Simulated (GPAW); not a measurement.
# CdCl2 (R-3m): the Cl K absorption edge, part 2 of 3

What does one-electron theory with a core hole give for the Cl K edge of CdCl2 (R-3m)?

GPAW 26.7.0; X-ray absorption from dipole matrix elements to empty bands, plane-wave PAW LDA.

So far. Step 2 (The field without a hole): The mesh shows a gap of 3.07 eV, so the hole is first treated in a charged cell, without the excited electron. Step 3 (Spectrum without a core hole, Cl atom 2): Main maxima below 24 eV (height): 1.6 eV (2.70), 6.5 eV (2.17) and 17.4 eV (1.24). A K edge sees empty p states on the absorber.

The database entry behind the starting cell has ideal inner coordinates that were not refined, so it need not match the best structure at ambient conditions.

**5. Spectrum with FCH, Cl atom 2**

The holes are 6.2 Å apart. In GPAW the data set carries the hole's charge, so charge=0 means a charged cell and charge=-1 a neutral one. The excited electron is left out and a uniform background balances the charge. After the field has converged, empty bands are computed with the density fixed and the dipole matrix elements are summed.

xas.py reads:

```python
import numpy as np
from ase import Atoms
from ase.parallel import parprint, paropen
from gpaw import GPAW, PW, FermiDirac, Mixer, MixerDif, setup_paths
from gpaw.test import gen
setup_paths.insert(0, '.')
gen('Cl', name='fch1s', xcname='LDA', corehole=(1, 0, 1), write_xml=True)
from gpaw.mpi import world
world.barrier()

atoms = Atoms('Cd3Cl6',
    cell=[[0, 2.22279854, -5.82],
     [5.775, 3.3341978, 0],
     [5.775, -3.3341978, 0]],
    scaled_positions=[[0, 0, 0],
     [0, 0.33333333, 0.33333333],
     [0, 0.66666667, 0.66666667],
     [0.75, 0.75, 0.25],
     [0.75, 0.08333333, 0.58333333],
     [0.75, 0.41666667, 0.91666667],
     [0.25, 0.25, 0.75],
     [0.25, 0.58333333, 0.08333333],
     [0.25, 0.91666667, 0.41666667]],
    pbc=True)
atoms.calc = calc = GPAW(legacy_gpaw=True, mode=PW(430, force_complex_dtype=True), xc='LDA', setups={3: 'fch1s'},
    kpts={'size': (3, 3, 3), 'gamma': True}, occupations=FermiDirac(0.02),
    charge=0, mixer=Mixer(0.1, 5, 50), maxiter=150,
    convergence={'density': 0.0001, 'eigenstates': 1e-6}, txt='scf.txt')
energy = atoms.get_potential_energy() + calc.get_reference_energy()
ef = calc.get_fermi_level()
out = dict(energy=energy, fermi=ef, forces=atoms.get_forces().tolist())
parprint(f'all-electron energy {energy:.4f} eV, Fermi level {ef:.4f} eV')
ev = np.array([[calc.get_eigenvalues(k, s) for k in range(len(calc.get_ibz_k_points()))] for s in range(calc.get_number_of_spins())])
out['homo'], out['lumo'], out['counts'] = ev[ev < ef].max(), ev[ev > ef].min(), sorted(set((ev < ef).sum((0, 2)).tolist()))
out['filled'] = (ev[:, 0] < ef).sum(1).tolist()

from ase.units import Ha
from gpaw.xas import dipole_matrix_elements
nb = int(calc.get_number_of_electrons() / 2) + 136
top, nb = nb, nb + 8 + nb // 12
nscf = calc.fixed_density(kpts={'size': (3, 4, 4), 'gamma': True}, nbands=nb,
    convergence={'bands': top, 'eigenstates': 5e-3}, maxiter=60, txt='nscf.txt')
cell = atoms.cell.array
ops = [cell.T @ U.T @ np.linalg.inv(cell.T) for U in nscf.wfs.kd.symmetry.op_scc]
filled = [39]  # bands filled in the ground state, by spin
E = np.arange(-6, 34, 0.1)
fwhm = np.interp(E, [4, 25], [0.9, 3.5])
Y, X, zero, highest = 0, 0, 1e9, 1e9
for spin in range(nscf.get_number_of_spins()):
    wfs = nscf.wfs
    mine = wfs.bd.get_slice()  # this rank's bands
    A = dipole_matrix_elements(wfs.setups[3])
    eps = np.zeros((wfs.kd.nibzkpts, nb))
    d = np.zeros((3, A.shape[1], wfs.kd.nibzkpts, nb), complex)
    for kpt in wfs.kpt_u:
        if kpt.s == spin and 3 in kpt.P_ani:
            eps[kpt.k, mine] = kpt.eps_n * Ha
            d[:, :, kpt.k, mine] = (kpt.weight * wfs.nspins / 2) ** 0.5 * np.inner(A, kpt.P_ani[3])
    world.sum(eps)
    world.sum(d)
    T = np.einsum('amkn,bmkn->abkn', d, d.conj()).real
    T = sum(np.einsum('ai,ijkn,bj->abkn', R, T, R) for R in ops) / len(ops)
    empty = np.ones_like(eps, bool) & (np.arange(nb) >= filled[spin])
    zero, highest = min(zero, eps[empty].min()), min(highest, eps[:, top - 1].min())
    lines = [(eps, T, empty)] if spin == 0 else lines + [(eps, T, empty)]
for eps, T, empty in lines:
    f = np.einsum('aakn->akn', T).reshape(3, -1)
    x = eps.ravel() - zero
    w = np.interp(x, E, fwhm) / 2.35482
    g = np.exp(-0.5 * ((E[:, None] - x) / w) ** 2) / (w * (2 * np.pi) ** 0.5)
    Y = Y + (f * empty.ravel()) @ g.T
    X = X + (f * ~empty.ravel()) @ g.T
out.update(E=E.round(2).tolist(), xas=Y.tolist(), xes=X.tolist(), zero=zero, valid=highest - zero, nk=len(eps), nb=nb)
for i in range(0, len(E), 10):
    parprint(f'{E[i]:7.2f}', *(f'{v:10.3e}' for v in Y[:, i]))
import json
with paropen('out.json', 'w') as f:
    json.dump(out, f)
```

Command:

```sh
$ OMP_NUM_THREADS=1 mpirun -n 4 gpaw python xas.py
```

Numbers of over 12 decimals in the logs are rounded to 6 here.

What it wrote:

```text
Input parameters:
  convergence: {density: 0.0001,
                eigenstates: 1e-06}
  kpts: {gamma: True,
         size: (3, 3, 3)}
  maxiter: 150
  mixer: {backend: pulay,
          beta: 0.1,
          method: separate,
          nmaxold: 5,
          weight: 50}
  mode: {ecut: 430.0,
         force_complex_dtype: True,
         name: pw}
  occupations: {fixmagmom: False,
                name: fermi-dirac,
                width: 0.02}
  setups: {3: fch1s}

Initialize ...

[... PAW data sets ...]

Reference energy: -528386.608784  # eV

Spin-paired calculation

[... convergence settings ...]
Symmetries present (total): 2
  [... symmetry matrices ...]

27 k-points: 3 x 3 x 3 Monkhorst-Pack grid
10 k-points in the irreducible part of the Brillouin zone
       k-points in crystal coordinates                weights
   0:     0.00000000    0.00000000    0.00000000          1/27
   1:     0.00000000    0.33333333   -0.33333333          2/27
   2:     0.00000000    0.33333333    0.00000000          4/27
   3:     0.00000000    0.33333333    0.33333333          2/27
   4:     0.33333333   -0.33333333    0.33333333          2/27
   5:     0.33333333    0.00000000    0.00000000          2/27
   6:     0.33333333    0.00000000    0.33333333          4/27
   7:     0.33333333    0.33333333   -0.33333333          2/27
   8:     0.33333333    0.33333333    0.00000000          4/27
   9:     0.33333333    0.33333333    0.33333333          4/27

Wave functions: Plane wave expansion
  Cutoff energy: 430.000 eV
  Number of coefficients (min, max): 4521, 4561
  Pulay-stress correction: 0.000000 eV/Ang^3 (de/decut=0.000000)
  Using FFTW library
  Wavefunction extrapolation:
    Improved wavefunction reuse through dual PAW basis

Occupation numbers: Fermi-Dirac:
  width: 0.0200  # eV

Eigensolver
   Davidson(niter=2)

Densities:
  Coarse grid: 30*32*32 grid
  Fine grid: 60*64*64 grid
  Total Charge: 1.000000

Density mixing:
  Method: separate
  Backend: pulay
  Linear mixing parameter: 0.1
  old densities: 5
  Width of damping distribution: 1.1
  Damping of long wavelength oscillations: 50

[... Hamiltonian set-up ...]
Number of atoms: 9
Number of atomic orbitals: 51
Number of bands in calculation: 51
Number of valence electrons: 78
Bands to converge: occupied

... initialized

Initializing position-dependent things.

Density initialized from atomic densities
Creating initial wave functions:
  51 bands from LCAO basis set

        Cd       CdCl      Cdl

                     Cl
                        Cl

                 Cl        Cl

Atomic positions and initial magnetic moments

Positions:
   0 Cd     0.000000    0.000000    0.000000    ( 0.0000,  0.0000,  0.0000)
   1 Cd     3.850000   -0.000000    0.000000    ( 0.0000,  0.0000,  0.0000)
   2 Cd     7.700000   -0.000000    0.000000    ( 0.0000,  0.0000,  0.0000)
   3 Cl     5.775000    3.334198   -4.365000    ( 0.0000,  0.0000,  0.0000)
   4 Cl     3.850000    0.000000   -4.365000    ( 0.0000,  0.0000,  0.0000)
   5 Cl     7.700000    0.000000   -4.365000    ( 0.0000,  0.0000,  0.0000)
   6 Cl     5.775000   -1.111399   -1.455000    ( 0.0000,  0.0000,  0.0000)
   7 Cl     3.850000    2.222799   -1.455000    ( 0.0000,  0.0000,  0.0000)
   8 Cl     7.700000    2.222799   -1.455000    ( 0.0000,  0.0000,  0.0000)

Unit cell:
           periodic     x           y           z      points  spacing
  1. axis:    yes    0.000000    2.222799   -5.820000    30     0.1940
  2. axis:    yes    5.775000    3.334198    0.000000    32     0.1713
  3. axis:    yes    5.775000   -3.334198    0.000000    32     0.1713

  Lengths:   6.230027   6.668396   6.668396
  Angles:   60.000000 100.276228  79.723772

Effective grid spacing dv^(1/3) = 0.1940

iter:   1   -45.532972
iter:   2   -44.480778   -1.44  -1.24
iter:   3   -42.756944   -1.11  -1.31
iter:   4   -42.708135   -2.35  -1.56
iter:   5   -42.715141   -1.98  -1.61
iter:   6   -42.599402   -2.55  -2.00
iter:   7   -42.594782   -3.00  -2.27
iter:   8   -42.589268c  -4.00  -2.71
iter:   9   -42.587742c  -4.12  -2.83
iter:  10   -42.587578c  -4.74  -3.09
iter:  11   -42.587574c  -5.93  -3.51
iter:  12   -42.587563c  -5.97  -3.62
iter:  13   -42.587565c  -6.03c -3.88
iter:  14   -42.587557c  -6.71c -4.02c

Converged after 14 iterations.

Dipole moment: (-0.000000, 0.731356, -0.568219) |e|*Ang

Energy contributions relative to reference atoms: (reference = -528386.608784)

Kinetic:        +29.509783
Potential:      -42.886921
External:        +0.000000
XC:             -29.571444
Entropy (-ST):   -0.000000
Local:           +0.361025
SIC:             +0.000000
--------------------------
Free energy:    -42.587557
Extrapolated:   -42.587557

Showing only first 2 kpts
 Kpt  Band  Eigenvalues  Occupancy
  0    37      1.06426    2.00000
  0    38      1.10679    2.00000
  0    39      4.02069    0.00000
  0    40      5.85181    0.00000

  1    37      1.10847    2.00000
  1    38      1.21249    2.00000
  1    39      5.39150    0.00000
[...]
Fermi level: 2.71982

Gap: 2.693 eV
Transition (v -> c):
  (s=0, k=4, n=38, [0.33, -0.33, 0.33]) -> (s=0, k=0, n=39, [0.00, 0.00, 0.00])
Direct/indirect transitions are different
Direct gap: 2.914 eV
Transition at: (s=0, k=0, n=38, [0.00, 0.00, 0.00])

Forces in eV/Ang:
  0 Cd    0.00000    1.13757   -0.84993
  1 Cd   -0.98778   -0.56905   -0.89738
  2 Cd    0.98778   -0.56905   -0.89738
  3 Cl    0.00000   -0.00597    1.24641
  4 Cl   -0.01224    0.00177   -0.47335
  5 Cl    0.01224    0.00177   -0.47335
  6 Cl    0.00000    0.32395    0.77942
  7 Cl    0.30753   -0.16034    0.77291
  8 Cl   -0.30753   -0.16034    0.77291
Scalar-relativistic atomic LDA calculation for Cl (Chlorine, Z=17)
Core hole in 1s state (1s occupation: 1.0)
450 radial gridpoints.
|------------------------------------------------|
|------------------------------------------------|
[... the atom generator's iteration count ...]

Energy contributions:
-------------------------
Kinetic:     +356.732518
XC:           -22.239746
Potential:   -690.338691
-------------------------
Total:       -355.845919

state      eigenvalue         ekin         rmax
-----------------------------------------------
1s^1.0 :  -107.726002   141.772241        0.059
2s^2.0 :   -10.972790    23.767707        0.349
2p^6.0 :    -8.968435    23.615349        0.282
3s^2.0 :    -1.303438     4.240034        1.185
3p^5.0 :    -0.820961     3.450540        1.257
-----------------------------------------------
(units: Bohr and Hartree)

Generating PAW setup
Kinetic energy of the core from tauc = 331.998599
Cutoffs:
rc(s)=1.500
rc(p)=1.500
rc(d)=1.500
rc(vbar)=1.350
rc(comp)=1.500
rc(nct)=1.500

Kinetic energy of the core states: 330.999752
Charge: 1.0
Core electrons: 9.0
Valence electrons: 7.0
Pseudo-core charge: 0.090694
Shape function alpha=4.444
Pseudo-electron charge 7.494753
state    eigenvalue         norm
--------------------------------
3s(2) :    -1.303438     1.198160
*s    :    -0.303438
3p(5) :    -0.820961     1.001548
*p    :     0.179039
*d    :     0.000000
--------------------------------

Diagonalizing with gridspacing h=0.050

state   all-electron     PAW
-------------------------------
3s:      -1.303438    -1.304343
3p:      -0.820961    -0.822054
*d:                   -0.151956
*f:                   -0.015229
-------------------------------
all-electron energy -528429.1963 eV, Fermi level 2.7198 eV
[...]
31.00  1.832e-06  1.836e-06  2.208e-06
  32.00  1.762e-06  1.759e-06  2.153e-06
  33.00  1.756e-06  1.750e-06  1.997e-06
```

Elapsed: 60 s, on 4 MPI ranks of Intel Xeon Platinum 8488C (Sapphire Rapids), shared host; peak memory 0.36 GiB; 4 min of CPU time.

The Cl K spectrum, Cl atom 2, full core hole (charged cell) (energy from the lowest empty level; intensity scaled to a mean of 1 over the first 20 eV; polarised curves are means over the symmetry-equivalent atoms):

| E (eV) | isotropic | ε ⊥ c | ε ∥ c |
| --- | --- | --- | --- |
| -2.00 | 0.00 | 0.00 | 0.00 |
| -1.25 | 0.00 | 0.00 | 0.00 |
| -0.50 | 0.00 | 0.00 | 0.01 |
| 0.25 | 0.10 | 0.06 | 0.17 |
| 1.00 | 1.19 | 1.14 | 1.27 |
| 1.75 | 2.12 | 2.59 | 1.19 |
| 2.50 | 0.20 | 0.26 | 0.07 |
| 3.25 | 0.15 | 0.11 | 0.25 |
| 4.00 | 0.64 | 0.50 | 0.91 |
| 4.75 | 1.19 | 1.31 | 0.97 |
| 5.50 | 1.80 | 2.23 | 0.95 |
| 6.25 | 1.78 | 2.00 | 1.36 |
| 7.00 | 1.71 | 1.44 | 2.25 |
| 7.75 | 1.24 | 0.92 | 1.88 |
| 8.50 | 0.67 | 0.51 | 0.98 |
| 9.25 | 0.53 | 0.47 | 0.64 |
| 10.00 | 0.50 | 0.46 | 0.57 |
| 10.75 | 0.54 | 0.50 | 0.63 |
| 11.50 | 0.59 | 0.54 | 0.68 |
| 12.25 | 0.60 | 0.58 | 0.64 |
| 13.00 | 0.63 | 0.65 | 0.60 |
| 13.75 | 0.74 | 0.79 | 0.64 |
| 14.50 | 0.91 | 1.00 | 0.74 |
| 15.25 | 1.12 | 1.24 | 0.90 |
| 16.00 | 1.33 | 1.43 | 1.13 |
| 16.75 | 1.45 | 1.51 | 1.35 |
| 17.50 | 1.44 | 1.42 | 1.48 |
| 18.25 | 1.32 | 1.25 | 1.46 |
| 19.00 | 1.18 | 1.11 | 1.33 |
| 19.75 | 1.08 | 1.05 | 1.15 |
| 20.50 | 1.03 | 1.03 | 1.03 |
| 21.25 | 1.02 | 1.02 | 1.02 |
| 22.00 | 1.03 | 1.00 | 1.08 |
| 22.75 | 1.03 | 0.99 | 1.12 |
| 23.50 | 1.03 | 1.00 | 1.10 |
| 24.25 | 1.05 | 1.05 | 1.04 |
| 25.00 | 1.09 | 1.14 | 1.00 |
| 25.75 | 1.17 | 1.25 | 1.01 |
| 26.50 | 1.25 | 1.35 | 1.06 |
| 27.25 | 1.32 | 1.42 | 1.13 |
| 28.00 | 1.35 | 1.43 | 1.18 |
| 28.75 | 1.33 | 1.38 | 1.22 |
| 29.50 | 1.28 | 1.29 | 1.27 |
| 30.25 | 1.24 | 1.19 | 1.32 |
| 31.00 | 1.20 | 1.12 | 1.35 |
| 31.75 | 1.17 | 1.08 | 1.33 |

Main maxima below 24 eV (height): 1.5 eV (2.39), 5.8 eV (1.91) and 17.0 eV (1.46). 

The hole costs E(hole) − E(ground) = 2821.32 eV, and the lowest empty level of the hole cell on the spectrum's mesh lies at 4.02 eV, which puts the zero at 2825.34 eV. One term is added: -17.80 eV, since the hole is spin-paired here and a spin-polarised one costs that much less in the free atom (computed apart). The photon energy is then 2807.54 eV. The functional and the charged cell's background leave an error in such absolute values: in the free atom LDA prices this hole 9.7 eV below PBE (computed apart), and PBE is itself good to a few eV.

**6. Spectrum with HCH, Cl atom 2**

The holes are 6.2 Å apart. The data set carries half a charge, which charge=0 leaves uncompensated but for the background. Half a hole is Slater's transition state, a compromise that weakens the attraction. After the field has converged, empty bands are computed with the density fixed and the dipole matrix elements are summed.

Changed against the first core-hole run: core hole from full to half.

xas.py: that of step 5 with these lines changed.

```diff
@@ -6,3 +6,3 @@
 setup_paths.insert(0, '.')
-gen('Cl', name='fch1s', xcname='LDA', corehole=(1, 0, 1), write_xml=True)
+gen('Cl', name='hch1s', xcname='LDA', corehole=(1, 0, 0.5), write_xml=True)
 from gpaw.mpi import world
@@ -24,3 +24,3 @@
     pbc=True)
-atoms.calc = calc = GPAW(legacy_gpaw=True, mode=PW(430, force_complex_dtype=True), xc='LDA', setups={3: 'fch1s'},
+atoms.calc = calc = GPAW(legacy_gpaw=True, mode=PW(430, force_complex_dtype=True), xc='LDA', setups={3: 'hch1s'},
     kpts={'size': (3, 3, 3), 'gamma': True}, occupations=FermiDirac(0.02),
```

What it wrote:

```text
Input parameters:
  convergence: {density: 0.0001,
                eigenstates: 1e-06}
  kpts: {gamma: True,
         size: (3, 3, 3)}
  maxiter: 150
  mixer: {backend: pulay,
          beta: 0.1,
          method: separate,
          nmaxold: 5,
          weight: 50}
  mode: {ecut: 430.0,
         force_complex_dtype: True,
         name: pw}
  occupations: {fixmagmom: False,
                name: fermi-dirac,
[...]
*p    :     0.446985
*d    :     0.000000
--------------------------------

Diagonalizing with gridspacing h=0.050

state   all-electron     PAW
-------------------------------
3s:      -1.016569    -1.017370
3p:      -0.553015    -0.553825
*d:                   -0.016623
*f:                    0.032295
-------------------------------
all-electron energy -529862.3177 eV, Fermi level 2.6260 eV
[...]
32.00  1.990e-06  1.983e-06  2.393e-06
  33.00  1.948e-06  1.948e-06  2.253e-06
[key lines of the parts left out:]
Converged after 15 iterations.
Dipole moment: (-0.000000, 0.318761, -0.265817) |e|*Ang
Free energy:    -33.895940
Fermi level: 2.62602
```

It took 60 s on 4 MPI ranks; peak memory 0.36 GiB; 4 min of CPU time.

| E (eV) | first run | this run |
| --- | --- | --- |
| -2.0 | 0.00 | 0.00 |
| -1.0 | 0.00 | 0.00 |
| 0.0 | 0.04 | 0.04 |
| 1.0 | 1.19 | 1.26 |
| 2.0 | 1.36 | 1.47 |
| 3.0 | 0.07 | 0.10 |
| 4.0 | 0.64 | 0.69 |
| 5.0 | 1.39 | 1.31 |
| 6.0 | 1.88 | 2.02 |
| 7.0 | 1.71 | 1.82 |
| 8.0 | 0.99 | 1.10 |
| 9.0 | 0.56 | 0.63 |
| 10.0 | 0.50 | 0.52 |
| 11.0 | 0.56 | 0.59 |
| 12.0 | 0.60 | 0.60 |
| 13.0 | 0.63 | 0.59 |
| 14.0 | 0.79 | 0.72 |
| 15.0 | 1.05 | 0.93 |
| 16.0 | 1.33 | 1.18 |
| 17.0 | 1.46 | 1.33 |
| 18.0 | 1.37 | 1.28 |
| 19.0 | 1.18 | 1.14 |
| 20.0 | 1.06 | 1.03 |
| 21.0 | 1.02 | 0.98 |
| 22.0 | 1.03 | 0.98 |
| 23.0 | 1.03 | 0.97 |
| 24.0 | 1.04 | 0.96 |
| 25.0 | 1.09 | 1.00 |
| 26.0 | 1.20 | 1.08 |
| 27.0 | 1.31 | 1.19 |
| 28.0 | 1.35 | 1.27 |
| 29.0 | 1.31 | 1.28 |
| 30.0 | 1.25 | 1.24 |
| 31.0 | 1.20 | 1.19 |
| 32.0 | 1.16 | 1.14 |

The scaled spectrum changes by 7 % r.m.s. The highest intensity below 16 eV goes from 1.5 eV (2.39) to 1.5 eV (2.55).

(Part 2 of 3 ends here.)

[Banner, clock and machine lines of the logs are left out without a mark of their own.]

[Logs are printed without paths, hosts, clocks, repeated set-up lines and the standing remarks that a program may print on its own settings, such as how far it seeks lower states.]

[Hosts, paths, dates, database ids (printed as entryN), source tags and the programs' standing remarks are cut or masked in the printed files.]

[Lists of maxima count a maximum above −3 eV only where it reaches 4 % of the highest in the window and stands out from its surroundings by 2 % of it (1.5 % where it reaches 55 %); shoulders and weaker maxima are passed over, and of the rest the first, up to two pre-edge ones and the few strongest are named.]
